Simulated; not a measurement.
# SnO2 (P4_2/mnm): I_O, q = 0

One charge state (0) of a substitutional impurity in SnO2 (P4_2/mnm), run in a cell of 72 host atoms with 1 O taken out and 1 I put in.

Method: plane-wave PAW DFT, r2SCAN; relaxation and single points of a defect supercell.

## 1. Starting point

The cell holds 72 atoms: 24 Sn, 47 O and 1 I. Its edges and angles: a = 9.516 Å, b = 9.516 Å, c = 9.602 Å, α = 90.0°, β = 90.0°, γ = 90.0°. It derives from SnO2 (space group P4_2/mnm). Nearest the centre at fractional (0.403, 0.597, 0.500): I28 at 0.00 Å, Sn25 at 2.06 Å, Sn68 at 2.07 Å, Sn62 at 2.07 Å, O45 at 2.61 Å, O71 at 2.92 Å, O65 at 2.92 Å, O30 at 2.92 Å.

As a file:

```xyz
72
Lattice="9.5155 0.0000 0.0000 0.0000 9.5155 0.0000 0.0000 0.0000 9.6020" Properties=species:S:1:pos:R:3 pbc="T T T"
Sn    2.3789    2.3789    1.6003
Sn    0.0000    0.0000    0.0000
O     0.9233    3.8345    1.6003
O     3.8345    0.9233    1.6003
O     1.4556    1.4556    0.0000
O     3.3022    3.3022    0.0000
Sn    2.3789    2.3789    4.8010
Sn    0.0000    0.0000    3.2007
O     0.9233    3.8345    4.8010
O     3.8345    0.9233    4.8010
O     1.4556    1.4556    3.2007
O     3.3022    3.3022    3.2007
Sn    2.3789    2.3789    8.0017
Sn    0.0000    0.0000    6.4014
O     0.9233    3.8345    8.0017
O     3.8345    0.9233    8.0017
O     1.4556    1.4556    6.4014
O     3.3022    3.3022    6.4014
Sn    2.3789    7.1366    1.6003
Sn    0.0000    4.7578    0.0000
O     0.9233    8.5922    1.6003
O     3.8345    5.6810    1.6003
O     1.4556    6.2134    0.0000
O     3.3022    8.0599    0.0000
Sn    2.3789    7.1366    4.8010
Sn    0.0000    4.7578    3.2007
O     0.9233    8.5922    4.8010
I     3.8345    5.6810    4.8010
O     1.4556    6.2134    3.2007
O     3.3022    8.0599    3.2007
Sn    2.3789    7.1366    8.0017
Sn    0.0000    4.7578    6.4014
O     0.9233    8.5922    8.0017
O     3.8345    5.6810    8.0017
O     1.4556    6.2134    6.4014
O     3.3022    8.0599    6.4014
Sn    7.1366    2.3789    1.6003
Sn    4.7578    0.0000    0.0000
O     5.6810    3.8345    1.6003
O     8.5922    0.9233    1.6003
O     6.2134    1.4556    0.0000
O     8.0599    3.3022    0.0000
Sn    7.1366    2.3789    4.8010
Sn    4.7578    0.0000    3.2007
O     5.6810    3.8345    4.8010
O     8.5922    0.9233    4.8010
O     6.2134    1.4556    3.2007
O     8.0599    3.3022    3.2007
Sn    7.1366    2.3789    8.0017
Sn    4.7578    0.0000    6.4014
O     5.6810    3.8345    8.0017
O     8.5922    0.9233    8.0017
O     6.2134    1.4556    6.4014
O     8.0599    3.3022    6.4014
Sn    7.1366    7.1366    1.6003
Sn    4.7578    4.7578    0.0000
O     5.6810    8.5922    1.6003
O     8.5922    5.6810    1.6003
O     6.2134    6.2134    0.0000
O     8.0599    8.0599    0.0000
Sn    7.1366    7.1366    4.8010
Sn    4.7578    4.7578    3.2007
O     5.6810    8.5922    4.8010
O     8.5922    5.6810    4.8010
O     6.2134    6.2134    3.2007
O     8.0599    8.0599    3.2007
Sn    7.1366    7.1366    8.0017
Sn    4.7578    4.7578    6.4014
O     5.6810    8.5922    8.0017
O     8.5922    5.6810    8.0017
O     6.2134    6.2134    6.4014
O     8.0599    8.0599    6.4014
```

The host's dielectric constants go in as inputs: (4.60, 4.60, 4.91) for the electrons alone, (13.48, 13.48, 10.42) with the ions, from a response run on this crystal (DFPT, PBEsol) at that run's own cell.

The cell's shortest repeat is 9.5 Å.

The run is spin-polarised, with the moment locked to 1 μB.

## 2. Geometry, r2SCAN

Each atom starts 0.05 Å or so off its site in a random direction: a symmetric start keeps its symmetry, and would miss off-centre moves and Jahn–Teller distortions. Forces are taken at one point at (¼, ¼, ¼). The electron count is odd, so at least one spin is unpaired; this run locks the moment at 1 μB.

Input file q0_M1.relax/input.yaml:

```yaml
crystal:
  lattice:
    - [4.75775154, 0.0, 0.0]
    - [0.0, 4.75775154, 0.0]
    - [0.0, 0.0, 3.20068146]
  atoms:
    - { symbol: Sn, position: [0.5, 0.5, 0.5] }
    - { symbol: Sn, position: [0.0, 0.0, 0.0] }
    - { symbol: O, position: [0.19405723, 0.80594277, 0.5] }
    - { symbol: O, position: [0.80594277, 0.19405723, 0.5] }
    - { symbol: O, position: [0.30594277, 0.30594277, 0.0] }
    - { symbol: O, position: [0.69405723, 0.69405723, 0.0] }
  supercell: [2, 2, 3]
  defects: [{ substitution: { at: 27, symbol: I } }]
basis:
  ecutwfc: 500
  xc_grid: 2
hamiltonian:
  xc: r2scan
  pseudopotentials: { kind: paw, paw: { folder: soft_1 } }
kpoints:
  mp_grid: { grid: [1, 1, 1], shift: [0.25, 0.25, 0.25] }
magnetization:
  spin_polarized: true
  initial_magnetization: 1
  spin_locking: { lock_magnetization: hard }
scf:
  occupations: { method: fixed }
  max_iter: 80
output:
  forces: true
  charged_corrections: { epsilon: [4.6, 4.6, 4.91], static_epsilon: [13.48, 13.48, 10.42] }
relax:
  f_tol: 0.02
  max_steps: 80
  random_displacement: { amplitude: 0.05, seed: 3027 }
checkpoint:
  write: "../q0_M1.relax.run"
  compress: false
  write_wavefunctions: true
  write_every: 100000
```

Run with:

```
$ dft run input.yaml --threads 4 --pin off --max-ram 15073MiB --backend cpu --events-out ev --progress --plain --runs-dir out
```

Numbers of over 12 decimals in the logs are rounded to 6 here.

Log:

```text
[... repeated set-up lines and file paths are left out, and long positions are rounded to six places ...]
Warning: This run holds its total moment fixed (magnetization.spin_locking.lock_magnetization: hard) and mixes its density by anderson or broyden (scf.mixing.algorithm, typed or taken by auto). [...]
Engine: dft, aarch64-unknown-linux-gnu
Pseudopotentials: kind: paw
Pseudopotential: Sn, paw, valence charge 14, recommended cutoff 500 eV (meta_gga), soft_1/Sn.paw
Pseudopotential: O, paw, valence charge 6, recommended cutoff 500 eV (meta_gga), soft_1/O.paw
Pseudopotential: I, paw, valence charge 17, recommended cutoff 500 eV (meta_gga), soft_1/I.paw
Functional definition: r2SCAN
  parameter k0 = 0.174
  parameter k1 = 0.065
  parameter a1 = 4.9479
  exchange = r2scan_x(k0 = k0, k1 = k1, a1 = a1)
  correlation = r2scan_c
Crystal: 72 atoms, lattice volume = 869.415 Å³
Basis set: ecut = 500 eV, 22119 PW (Γ), exchange–correlation on 144×144×144 points (8 copies of the dense FFT grid, shifted against one another)
Bands: 390, of which v1, the nominal top of the filled ones, is band 318 counted from 1 (317 counted from 0)
Symmetry: 1 space group operations
k-points: 1
Non-local potential: Sn, projectors of the file, l = 0: 2, l = 1: 2, l = 2: 2, l = 3: 1
Non-local potential: O, projectors of the file, l = 0: 2, l = 1: 2, l = 2: 1
Non-local potential: I, projectors of the file, l = 0: 2, l = 1: 2, l = 2: 2, l = 3: 1
PAW form: soft (Blöchl's): semilocal exchange-correlation on the pseudo side does not see the compensation charge
PAW frozen core: Sn, regenerated for the run's functional (the file was generated under x = pbe(κ = 0.804, μ = 0.219515), c = pbe(β = 0.066725))
PAW frozen core: O, regenerated for the run's functional (the file was generated under x = pbe(κ = 0.804, μ = 0.219515), c = pbe(β = 0.066725))
PAW frozen core: I, regenerated for the run's functional (the file was generated under x = pbe(κ = 0.804, μ = 0.219515), c = pbe(β = 0.066725))
PAW one-centre angular grid: Sn, 590 points (default); XC on 160 Gauss nodes
PAW one-centre angular grid: O, 302 points (default); XC on 160 Gauss nodes
PAW one-centre angular grid: I, 590 points (default); XC on 160 Gauss nodes
Initial density: superposition of atomic densities (chi_scale 0.1, normalization cell, long waves kept (reshape's long-wave potential 0.09 eV rms))
Starting moments: Σ|m| = 1 μB on 72 of 72 sites
Initial wavefunctions: pseudopotential atomic-orbital guess
Functional: x = r2scan, c = r2scan; τ floored in thin density (d = 2e-4 eV/Å³)
SCF iter   1: F=—  HF=-179171.591375 eV  |F-HF|=—  |Δ(HF+E_count)|=         —  Δρ=4.25e-2 (↑4.15e-2 ↓4.25e-2)  dr2=5.19e1  dr2_τ=1.60e0  dr2_m=5.23e-3  M=1.000 μB ∫|m|=1.014 μB  β_m=1.20  ethr=3.10e-3  ⟨swp⟩=5.0  Hψ=2922  notcnv=0  defer=140
preconditioner: auto → Resta (q_TF=auto, 2.589 Å⁻¹)  ε∞=3.2  [insulator: Δε(μ)=1.468 eV  Ē_g=21.197 eV  n_scr=250 (ndim 8)  ℏωp=31.5 eV  f_vac=0.000  ε∞_Penn≈3.2]
spin=Collinear: Resta preconditioning applied to the charge; magnetization (m = ρ↑ − ρ↓) channel mixes plain (no charge-response kernel on spin).
SCF iter   2: F=—  HF=-179167.083127 eV  |F-HF|=—  |Δ(HF+E_count)|=    4.51e0  Δρ=2.70e-2 (↑2.70e-2 ↓2.69e-2)  dr2=1.91e1  dr2_τ=1.30e-1  dr2_m=7.90e-5  M=1.000 μB ∫|m|=1.061 μB  β_m=1.20  ethr=3.10e-3  ⟨swp⟩=4.0  Hψ=1355  notcnv=0  defer=140  κ⁻¹=1.0e0(r=1)
SCF iter   3: F=—  HF=-179167.018612 eV  |F-HF|=—  |Δ(HF+E_count)|=   6.45e-2  Δρ=1.37e-2 (↑1.35e-2 ↓1.37e-2)  dr2=3.33e0  dr2_τ=4.57e-2  dr2_m=3.11e-4  M=1.000 μB ∫|m|=1.115 μB  β_m=1.20  ethr=3.01e-3  ⟨swp⟩=5.0  Hψ=961  notcnv=0  defer=139  κ⁻¹=8.0e-2(r=2)
SCF iter   4: F=—  HF=-179167.317618 eV  |F-HF|=—  |Δ(HF+E_count)|=   2.99e-1  Δρ=6.90e-3 (↑6.90e-3 ↓6.56e-3)  dr2=6.60e-1  dr2_τ=1.73e-2  dr2_m=6.79e-4  M=1.000 μB ∫|m|=1.095 μB  β_m=1.20  ethr=5.24e-4  ⟨swp⟩=4.0  Hψ=1161  notcnv=0  defer=140  κ⁻¹=1.3e-2(r=3)
SCF iter   5: F=—  HF=-179167.428157 eV  |F-HF|=—  |Δ(HF+E_count)|=   1.11e-1  Δρ=1.34e-3 (↑1.34e-3 ↓1.23e-3)  dr2=4.13e-2  dr2_τ=6.34e-4  dr2_m=3.84e-4  M=1.000 μB ∫|m|=1.069 μB  β_m=1.20  ethr=1.04e-4  ⟨swp⟩=3.0  Hψ=949  notcnv=0  defer=141  κ⁻¹=4.5e-4(r=4)
SCF iter   6: F=—  HF=-179167.439486 eV  |F-HF|=—  |Δ(HF+E_count)|=   1.13e-2  Δρ=9.06e-4 (↑9.06e-4 ↓8.79e-4)  dr2=1.44e-2  dr2_τ=3.67e-4  dr2_m=1.03e-4  M=1.000 μB ∫|m|=1.084 μB  β_m=1.20  ethr=6.50e-6  ⟨swp⟩=3.0  Hψ=1082  notcnv=0  defer=141  κ⁻¹=3.3e-4(r=5)
SCF iter   7: F=—  HF=-179167.445313 eV  |F-HF|=—  |Δ(HF+E_count)|=   5.83e-3  Δρ=2.56e-4 (↑2.53e-4 ↓2.56e-4)  dr2=1.17e-3  dr2_τ=2.89e-5  dr2_m=2.36e-5  M=1.000 μB ∫|m|=1.082 μB  β_m=1.20  ethr=2.27e-6  ⟨swp⟩=4.0  Hψ=1336  notcnv=0  defer=141  κ⁻¹=2.5e-5(r=6)
SCF iter   8: F=—  HF=-179167.446528 eV  |F-HF|=—  |Δ(HF+E_count)|=   1.22e-3  Δρ=1.26e-4 (↑1.25e-4 ↓1.26e-4)  dr2=3.04e-4  dr2_τ=7.11e-6  dr2_m=2.26e-6  M=1.000 μB ∫|m|=1.078 μB  β_m=1.20  ethr=1.85e-7  ⟨swp⟩=2.0  Hψ=1365  notcnv=0  defer=141  κ⁻¹=9.8e-6(r=7)
SCF iter   9: F=—  HF=-179167.446545 eV  |F-HF|=—  |Δ(HF+E_count)|=   1.65e-5  Δρ=5.06e-5 (↑5.06e-5 ↓3.55e-5)  dr2=3.78e-5  dr2_τ=9.88e-7  dr2_m=3.03e-6  M=1.000 μB ∫|m|=1.078 μB  β_m=1.20  ethr=4.78e-8  ⟨swp⟩=2.5  Hψ=1281  notcnv=0  defer=141  κ⁻¹=1.7e-6(r=8)
SCF iter  10: F=-179167.446566 eV  HF=-179167.446566 eV  |F-HF|=7.52e-7  |Δ(HF+E_count)|=   2.09e-5  Δρ=1.91e-5 (↑1.77e-5 ↓1.91e-5)  dr2=7.39e-6  dr2_τ=1.46e-7  dr2_m=5.82e-8  M=1.000 μB ∫|m|=1.079 μB  ethr=1.57e-9  ⟨swp⟩=5.0  Hψ=2732  notcnv=0
SCF 1 converged in 10 iterations: F = -179167.446566 eV  dr2 = 7.39e-6
  greatest PAW one-centre occupation: 1.000 electrons in one spin orbital (limit 2), on the I atom at site 27 (counted from 0), in its partial waves of l = 2
relax step   1: F+E_penalty+E_count = -179167.44656632 eV  Δ(F+E_penalty+E_count) = +0.000e0 eV  max|allowed force component| = 1.871e1 eV/Å  Δτ_max = 0.0000 Å  (10 SCF iters, dr2 threshold 1.00e-5 eV, accepted)
[... the SCF cycles and remarks between the steps are left out from here to the last step ...]
relax step   2: F+E_penalty+E_count = -179177.33515747 eV  Δ(F+E_penalty+E_count) = -9.889e0 eV  max|allowed force component| = 7.603e0 eV/Å  Δτ_max = 0.1950 Å  (7 SCF iters, dr2 threshold 1.00e-4 eV, accepted)
relax step   3: F+E_penalty+E_count = -179181.96825933 eV  Δ(F+E_penalty+E_count) = -4.633e0 eV  max|allowed force component| = 2.685e0 eV/Å  Δτ_max = 0.1948 Å  (7 SCF iters, dr2 threshold 1.00e-4 eV, accepted)
relax step   4: F+E_penalty+E_count = -179183.14467389 eV  Δ(F+E_penalty+E_count) = -1.176e0 eV  max|allowed force component| = 3.218e-1 eV/Å  Δτ_max = 0.1501 Å  (7 SCF iters, dr2 threshold 1.00e-4 eV, accepted)
relax step   5: F+E_penalty+E_count = -179183.30109379 eV  Δ(F+E_penalty+E_count) = -1.564e-1 eV  max|allowed force component| = 3.519e-1 eV/Å  Δτ_max = 0.2000 Å  (9 SCF iters, dr2 threshold 6.47e-6 eV, accepted)
relax step   6: F+E_penalty+E_count = -179183.34740119 eV  Δ(F+E_penalty+E_count) = -4.631e-2 eV  max|allowed force component| = 2.869e-1 eV/Å  Δτ_max = 0.1317 Å  (7 SCF iters, dr2 threshold 7.74e-6 eV, accepted)
relax step   7: F+E_penalty+E_count = -179183.40287983 eV  Δ(F+E_penalty+E_count) = -5.548e-2 eV  max|allowed force component| = 3.271e-1 eV/Å  Δτ_max = 0.1900 Å  (7 SCF iters, dr2 threshold 5.48e-5 eV, accepted)
relax step   8: F+E_penalty+E_count = -179183.43630258 eV  Δ(F+E_penalty+E_count) = -3.342e-2 eV  max|allowed force component| = 1.812e-1 eV/Å  Δτ_max = 0.1181 Å  (7 SCF iters, dr2 threshold 7.11e-5 eV, accepted)
relax step   9: F+E_penalty+E_count = -179183.43724532 eV  Δ(F+E_penalty+E_count) = -9.427e-4 eV  max|allowed force component| = 1.712e-1 eV/Å  Δτ_max = 0.0373 Å  (6 SCF iters, dr2 threshold 1.01e-5 eV, accepted)
relax step  10: F+E_penalty+E_count = -179183.44523755 eV  Δ(F+E_penalty+E_count) = -7.992e-3 eV  max|allowed force component| = 1.274e-2 eV/Å  Δτ_max = 0.0235 Å  (6 SCF iters, dr2 threshold 9.00e-6 eV, accepted)
iter 1 solved again at ethr=5.22e-10 eV; its pass at ethr=3.10e-3 eV (dr2=3.32e-6 eV) is discarded
SCF iter   1: F=—  HF=-179183.445236 eV  |F-HF|=—  |Δ(HF+E_count)|=         —  Δρ=1.17e-5 (↑1.13e-5 ↓1.17e-5)  dr2=3.32e-6  dr2_τ=5.25e-8  dr2_m=1.13e-8  M=1.000 μB ∫|m|=1.078 μB  β_m=1.20  ethr=5.22e-10  ⟨swp⟩=1.0  Hψ=1960  notcnv=0  defer=141
SCF iter   2: F=—  HF=-179183.445237 eV  |F-HF|=—  |Δ(HF+E_count)|=   9.93e-7  Δρ=7.97e-6 (↑7.97e-6 ↓7.96e-6)  dr2=1.59e-6  dr2_τ=2.48e-8  dr2_m=3.40e-10  M=1.000 μB ∫|m|=1.078 μB  β_m=1.20  ethr=5.22e-10  ⟨swp⟩=2.0  Hψ=935  notcnv=0  defer=141  κ⁻¹=1.0e0(r=1)
SCF iter   3: F=—  HF=-179183.445238 eV  |F-HF|=—  |Δ(HF+E_count)|=   1.41e-6  Δρ=3.59e-6 (↑3.59e-6 ↓3.52e-6)  dr2=3.27e-7  dr2_τ=5.06e-9  dr2_m=1.15e-9  M=1.000 μB ∫|m|=1.078 μB  β_m=1.20  ethr=2.51e-10  ⟨swp⟩=2.0  Hψ=1279  notcnv=0  defer=141  κ⁻¹=4.0e-2(r=2)
SCF iter   4: F=—  HF=-179183.445239 eV  |F-HF|=—  |Δ(HF+E_count)|=   3.39e-7  Δρ=2.00e-6 (↑1.86e-6 ↓2.00e-6)  dr2=9.95e-8  dr2_τ=8.43e-10  dr2_m=1.06e-9  M=1.000 μB ∫|m|=1.078 μB  β_m=1.20  ethr=1.57e-11  ⟨swp⟩=2.5  Hψ=2697  notcnv=0  κ⁻¹=1.9e-2(r=3)
SCF iter   5: F=-179183.445239 eV  HF=-179183.445239 eV  |F-HF|=1.37e-9  |Δ(HF+E_count)|=   5.27e-8  Δρ=9.84e-7 (↑9.84e-7 ↓9.12e-7)  dr2=2.27e-8  dr2_τ=1.36e-10  dr2_m=2.63e-10  M=1.000 μB ∫|m|=1.078 μB  ethr=1.57e-11  ⟨swp⟩=3.5  Hψ=1999  notcnv=0
SCF 11 converged in 5 iterations: F = -179183.445239 eV  dr2 = 2.27e-8
relax step  11: F+E_penalty+E_count = -179183.44523884 eV  Δ(F+E_penalty+E_count) = -1.291e-6 eV  max|allowed force component| = 1.322e-2 eV/Å  Δτ_max = 0.0000 Å  (5 SCF iters, accepted)
NSCF: frozen V_eff on 1 k-points
the band table was solved once a step of the walk had ended and its energy, with any forces and stress, was formed, with the checks that follow a solve (3323 applications of the Hamiltonian). They found nothing against the state; [...]
iter 1 solved again at ethr=3.58e-12 eV; its pass at ethr=3.10e-3 eV (dr2=2.27e-8 eV) is discarded
SCF iter   1: F=—  HF=-179183.445239 eV  |F-HF|=—  |Δ(HF+E_count)|=         —  Δρ=9.84e-7 (↑9.84e-7 ↓9.12e-7)  dr2=2.26e-8  dr2_τ=1.36e-10  dr2_m=2.63e-10  M=1.000 μB ∫|m|=1.078 μB  β_m=1.20  ethr=3.58e-12  ⟨swp⟩=2.0  Hψ=2792  notcnv=0
SCF iter   2: F=-179183.445239 eV  HF=-179183.445239 eV  |F-HF|=1.25e-9  |Δ(HF+E_count)|=  1.46e-10  Δρ=6.52e-7 (↑6.38e-7 ↓6.52e-7)  dr2=1.15e-8  dr2_τ=6.51e-11  dr2_m=9.45e-12  M=1.000 μB ∫|m|=1.078 μB  ethr=3.56e-12  ⟨swp⟩=2.5  Hψ=1424  notcnv=0
SCF 12 converged in 2 iterations: F = -179183.445239 eV  dr2 = 1.15e-8
NSCF: frozen V_eff on 1 k-points
the band table was solved once a step of the walk had ended and its energy, with any forces and stress, was formed, with the checks that follow a solve (2439 applications of the Hamiltonian). They found nothing against the state; [...]
SCF converged after 2 iterations
Stability not checked: this state was not tested for a lower state beside it, because the mixer in use, unlike msr1, does not test its closes by its own steps (another_mixer; see scf.mixing.algorithm and scf.lower_state_search)
Magnetization: 1.0000 μB (318.0000 up, 317.0000 down)
Absolute magnetization: 1.0611 μB (∫|ρ↑−ρ↓|, with the PAW one-centre terms)
Spin contamination: 0.0002 ħ² per cell (⟨S²⟩ above its minimum at these occupations)
Per-site moments (μB) at R_I (Å): [(0.00687589, 0.844127), (0.00547304, 0.836581), (0.00714799, 0.852655), [... 69 left out ...]
Free energy (F): -179183.445239 eV
Harris-Foulkes:  -179183.445239 eV  (|F-HF|=1.25e-9)
Internal energy: -179183.445239 eV  (E = F + TS)
E sigma→0 (E₀):  -179183.445239 eV
Fermi energy:    12.243225 (↑ 12.243225, ↓ 9.606048) eV
--- Per-component energies (eV) ---
  E_band       = -1992.445382
  E_kinetic    = 12283.880715
  E_local      = -39025.446605  (includes V_loc(G=0)·N_el)
  E_nonlocal   = 6046.187242
  E_hartree    = 17929.796567
  E_xc         = -6200.927519
  E_vxc        = -6949.022548  (∫ρ·V_xc dr)
  E_paw        = -118160.830598  (= ΣΔE_a)
  E_vpaw       = -10641.561907  (= ΣTr[D̂ρ^β])
  E_aug_tail   = 0.014280  (compensation charges beyond the density's cutoff)
  E_vtau       = 433.909898  (kinetic-family band-sum trace: ∫τ·v_τ [+ j·A + Jᵃ·Aᵃ] dr)
  E_ewald      = -52072.338887
  E_core_change = 16.219566  (= ΣΔE_core)
  E_smearing   = -0.000000  (= −TS)
  E_closure    = 0.000000  (closes the sum)
  Σ components = -179183.445239   (vs F -179183.445239, Δ=0.00e0)
--- Forces (eV/Å), atoms counted from 1 ---
  atom   1  Sn    -0.00936286    -0.00076569    -0.00166465
  atom   2  Sn     0.00717552    -0.00006238    -0.00031235
  [... 22 atoms left out ...]
  atom  25  Sn    -0.01073912     0.00633420    -0.00074479
  [... 2 atoms left out ...]
  atom  28  I     -0.00970857     0.00446127     0.00093215
  atom  29  O      0.00757895     0.00081611    -0.00210378
  [... 5 atoms left out ...]
  atom  35  O      0.00693759     0.00101774    -0.00151878
  atom  36  O      0.00072165     0.00849547    -0.00868334
  [... 8 atoms left out ...]
  atom  45  O      0.00633701    -0.00186530     0.00117647
  [... 16 atoms left out ...]
  atom  62  Sn     0.00673904    -0.00135538    -0.00787915
  [... 2 atoms left out ...]
  atom  65  O      0.00319720    -0.00156833    -0.00261321
  [... 2 atoms left out ...]
  atom  68  Sn     0.00500339     0.00070868     0.00656398
  [... 2 atoms left out ...]
  atom  71  O      0.00146431    -0.00187214     0.00223117
  [... 1 atom left out ...]
  max |Σ_I F_I| component: 5.59e-4 eV/Å
--- Band table (eV) ---
  k-point 0 ↑: bands = ["-35.8079", "-35.7949", "-35.7119", "-35.6283", [... 382 left out ...] "21.1690", "21.2039", "21.2459", "21.3011"]
  k-point 0 ↓: bands = ["-35.8043", "-35.7916", "-35.7069", "-35.6216", [... 382 left out ...] "21.2067", "21.2430", "21.2833", "21.3413"]
--- Relaxed structure (11 steps of the walk, 11 accepted, 0 SCFs on fresh bases) ---
  F+E_penalty+E_count = -179183.44523884 eV   max|allowed force component| = 1.322e-2 eV/Å
  atoms:
    - { symbol: Sn, position: [0.251257, 0.247608, 0.165131] }
    - { symbol: Sn, position: [0.004798, -0.004165, -0.000623] }
    [... 22 atoms left out ...]
    - { symbol: Sn, position: [0.233454, 0.805904, 0.499608] }
    [... 2 atoms left out ...]
    - { symbol: I, position: [0.345247, 0.565521, 0.499307] }
    - { symbol: O, position: [0.135294, 0.674095, 0.332709] }
    [... 5 atoms left out ...]
    - { symbol: O, position: [0.135303, 0.674309, 0.665888] }
    - { symbol: O, position: [0.345026, 0.856808, 0.671437] }
    [... 8 atoms left out ...]
    - { symbol: O, position: [0.608559, 0.402373, 0.499428] }
    [... 16 atoms left out ...]
    - { symbol: Sn, position: [0.527105, 0.478922, 0.315893] }
    [... 2 atoms left out ...]
    - { symbol: O, position: [0.655606, 0.649519, 0.331319] }
    [... 2 atoms left out ...]
    - { symbol: Sn, position: [0.526908, 0.478835, 0.682841] }
    [... 2 atoms left out ...]
    - { symbol: O, position: [0.655368, 0.649545, 0.667116] }
    [... 1 atom left out ...]
```

It took 12 min on 4 threads of Arm Neoverse V1, shared host; peak memory 5 GiB.

Relaxation path:

```csv
step,energy less that of the first step (eV),largest force component (eV/Å)
1,0.0000,18.7087
2,-9.8886,7.6031
3,-14.5217,2.6851
4,-15.6981,0.3218
5,-15.8545,0.3519
6,-15.9008,0.2869
7,-15.9563,0.3271
8,-15.9897,0.1812
9,-15.9907,0.1712
10,-15.9987,0.0127
11,-15.9987,0.0132
```

The atoms that moved most (Å, from the sites as typed, ahead of the random displacement, the mean shift of all atoms taken out):

```csv
atom,dx,dy,dz,length
I28,-0.544,-0.300,-0.001,0.622
Sn25,-0.153,0.532,0.002,0.553
Sn62,0.263,-0.201,-0.162,0.368
Sn68,0.261,-0.202,0.161,0.367
O27,-0.193,0.211,0.000,0.286
O18,0.169,-0.207,0.036,0.270
O12,0.168,-0.206,-0.033,0.267
O35,-0.163,0.203,-0.002,0.260
```

The largest force component ends at 0.0132 eV/Å, within the tolerance of 0.02 eV/Å. The energy fell by 16.00 eV, counted from the randomly displaced start.

Neighbours of I28 at the end:

```csv
atom,distance (Å)
Sn25,2.523
Sn68,2.603
Sn62,2.603
O29,2.760
O35,2.761
O12,2.813
O18,2.818
O9,2.906
O45,2.948
```

(Part 1 of 2 ends here.)

[Logs are printed without paths, hosts, clocks, repeated set-up lines and the standing remarks that a program may print on its own settings, such as how far it seeks lower states.]

[Hosts, paths, dates, database ids (printed as entryN), source tags and the programs' standing remarks are cut or masked in the printed files.]

[A defect's name tells the site on which it was built; relaxed atoms can leave that site.]

[For some hosts the program warned that the k-mesh of the response run may be too coarse for force constants and the static dielectric constant; such warnings are not shown here.]
